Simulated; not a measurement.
# Li2Se (Fm-3m): Bi_Se, q = 0

How does the lattice of Li2Se (Fm-3m) respond to Bi_Se at charge 0, and which states lie at the filling edge? The model is a cell of 48 host atoms with 1 Se taken out and 1 Bi put in.

Main program and level: unnamed code; plane-wave PAW DFT, PBE; relaxation of all atoms of a supercell; PAW set soft_1.

The cell holds 48 atoms: 32 Li, 15 Se and 1 Bi. Its edges and angles: a = 10.404 Å, b = 10.404 Å, c = 10.404 Å, α = 109.5°, β = 109.5°, γ = 109.5°. It derives from Li2Se (space group Fm-3m). Nearest the centre at fractional (0.500, 0.250, 0.250): Bi42 at 0.00 Å, Li25 at 2.60 Å, Li22 at 2.60 Å, Li26 at 2.60 Å, Li11 at 2.60 Å, Li10 at 2.60 Å, Li5 at 2.60 Å, Li31 at 2.60 Å.

The host's dielectric constants go in as inputs: 4.40 for the electrons alone, 8.24 with the ions, computed on the host (DFPT, PBEsol).

The cell's shortest repeat is 10.4 Å.

Spin is on, and the cell's moment is fixed at 1 μB.

```
charge                                                                 : 0
total moment                                                           : 1.00 μB, locked in the input
energy gained in the first finished relaxation of this state as set up : 0.53 eV, from the randomly displaced start
largest displacement from the ideal sites                              : 0.19 Å
neighbours of Bi42                                                     : Li 2.76, Li 2.76, Li 2.76, Li 2.76, Li 2.76, Li 2.76, Li 2.76, Li 2.76 Å
move of Bi42 off its site                                              : 0.00 Å
```

At charge 0 the cell relaxes by 0.53 eV from its start (a figure that depends in part on that start) in its first finished relaxation; after the last one (PBE) atoms stand up to 0.19 Å from the ideal sites. The energy fell by 0.526 eV from the randomly displaced start; against the sites as typed, Li22 ends farthest off, by 0.19 Å, once the mean shift is taken out. The character of the states at the filling edge was not obtained, because no run with that analysis finished for this charge. Limits: sampling at the zone centre alone can move energies of charged and open-shell states by tenths of an eV or more in cells of this size; PBE makes the gap too small and tends to spread out bound carriers; spin–orbit coupling, which can matter with heavy atoms, is left out.

Q: Write an input and a launch command for the first run that leads to these results.

The input that was used:

q0_M1.relax/input.yaml reads:

```yaml
crystal:
  lattice:
    - [-6.00652485, 6.00652485, 6.00652485]
    - [6.00652485, -6.00652485, 6.00652485]
    - [6.00652485, 6.00652485, -6.00652485]
  atoms:
    - { symbol: Li, position: [0.0, 0.0, 0.25] }
    - { symbol: Li, position: [0.0, 0.25, 0.0] }
    - { symbol: Li, position: [0.0, 0.5, 0.75] }
    - { symbol: Li, position: [0.0, 0.75, 0.5] }
    - { symbol: Li, position: [0.25, 0.0, 0.0] }
    - { symbol: Li, position: [0.25, 0.25, 0.75] }
    - { symbol: Li, position: [0.25, 0.5, 0.5] }
    - { symbol: Li, position: [0.25, 0.75, 0.25] }
    - { symbol: Li, position: [0.5, 0.0, 0.75] }
    - { symbol: Li, position: [0.5, 0.25, 0.5] }
    - { symbol: Li, position: [0.5, 0.5, 0.25] }
    - { symbol: Li, position: [0.5, 0.75, 0.0] }
    - { symbol: Li, position: [0.75, 0.0, 0.5] }
    - { symbol: Li, position: [0.75, 0.25, 0.25] }
    - { symbol: Li, position: [0.75, 0.5, 0.0] }
    - { symbol: Li, position: [0.75, 0.75, 0.75] }
    - { symbol: Li, position: [0.0, 0.0, 0.75] }
    - { symbol: Li, position: [0.0, 0.25, 0.5] }
    - { symbol: Li, position: [0.0, 0.5, 0.25] }
    - { symbol: Li, position: [0.0, 0.75, 0.0] }
    - { symbol: Li, position: [0.25, 0.0, 0.5] }
    - { symbol: Li, position: [0.25, 0.25, 0.25] }
    - { symbol: Li, position: [0.25, 0.5, 0.0] }
    - { symbol: Li, position: [0.25, 0.75, 0.75] }
    - { symbol: Li, position: [0.5, 0.0, 0.25] }
    - { symbol: Li, position: [0.5, 0.25, 0.0] }
    - { symbol: Li, position: [0.5, 0.5, 0.75] }
    - { symbol: Li, position: [0.5, 0.75, 0.5] }
    - { symbol: Li, position: [0.75, 0.0, 0.0] }
    - { symbol: Li, position: [0.75, 0.25, 0.75] }
    - { symbol: Li, position: [0.75, 0.5, 0.5] }
    - { symbol: Li, position: [0.75, 0.75, 0.25] }
    - { symbol: Se, position: [0.0, 0.0, 0.0] }
    - { symbol: Se, position: [0.0, 0.25, 0.75] }
    - { symbol: Se, position: [0.0, 0.5, 0.5] }
    - { symbol: Se, position: [0.0, 0.75, 0.25] }
    - { symbol: Se, position: [0.25, 0.0, 0.75] }
    - { symbol: Se, position: [0.25, 0.25, 0.5] }
    - { symbol: Se, position: [0.25, 0.5, 0.25] }
    - { symbol: Se, position: [0.25, 0.75, 0.0] }
    - { symbol: Se, position: [0.5, 0.0, 0.5] }
    - { symbol: Se, position: [0.5, 0.25, 0.25] }
    - { symbol: Se, position: [0.5, 0.5, 0.0] }
    - { symbol: Se, position: [0.5, 0.75, 0.75] }
    - { symbol: Se, position: [0.75, 0.0, 0.25] }
    - { symbol: Se, position: [0.75, 0.25, 0.0] }
    - { symbol: Se, position: [0.75, 0.5, 0.75] }
    - { symbol: Se, position: [0.75, 0.75, 0.5] }
  supercell: [1, 1, 1]
  defects: [{ substitution: { at: 41, symbol: Bi } }]
basis:
  ecutwfc: 420
  xc_grid: 2
hamiltonian:
  xc: pbe
  pseudopotentials: { kind: paw, paw: { folder: soft_1 } }
kpoints:
  mp_grid: { grid: [1, 1, 1] }
magnetization:
  spin_polarized: true
  initial_magnetization: 1
  spin_locking: { lock_magnetization: hard }
scf:
  occupations: { method: fixed }
  max_iter: 80
output:
  forces: true
  charged_corrections:
    epsilon: 4.4
    static_epsilon: 8.24
    defect_position: [0.5, 0.25, 0.25]
relax:
  f_tol: 0.02
  max_steps: 60
  random_displacement: { amplitude: 0.05, seed: 6281 }
checkpoint:
  write: "../q0_M1.relax.run"
  compress: false
  write_wavefunctions: true
  write_every: 100000
```

Run with:

```sh
$ dft run input.yaml --threads 8 --pin off --max-ram 17899MiB --backend cpu --events-out ev --progress --plain --runs-dir out
```

Measured cost of this study's runs, whether or not they are used above (PBE, spin-polarised, Li32BiSe15, 48 atoms, k-mesh 1×1×1), all on 8 threads of Intel Xeon at 2.60GHz (Ice Lake), shared host:

| run | cutoff | wall time |
| --- | --- | --- |
| relaxation of atoms | 420 eV | 34 s |
| SCF (altered settings) | 250 eV | 5.6 s |
| SCF (altered settings) | 300 eV | 6.5 s |
| SCF (altered settings) | 350 eV | 8.1 s |
| SCF | 420 eV | 10 s |
| SCF | 500 eV | 12 s |
| SCF | 600 eV | 17 s |
| SCF | 750 eV | 22 s |

[Logs are printed without paths, hosts, clocks, repeated set-up lines and the standing remarks that a program may print on its own settings, such as how far it seeks lower states.]

[Hosts, paths, dates, database ids (printed as entryN), source tags and the programs' standing remarks are cut or masked in the printed files.]

[A defect's name tells the site on which it was built; relaxed atoms can leave that site.]

[For some hosts the program warned that the k-mesh of the response run may be too coarse for force constants and the static dielectric constant; such warnings are not shown here.]
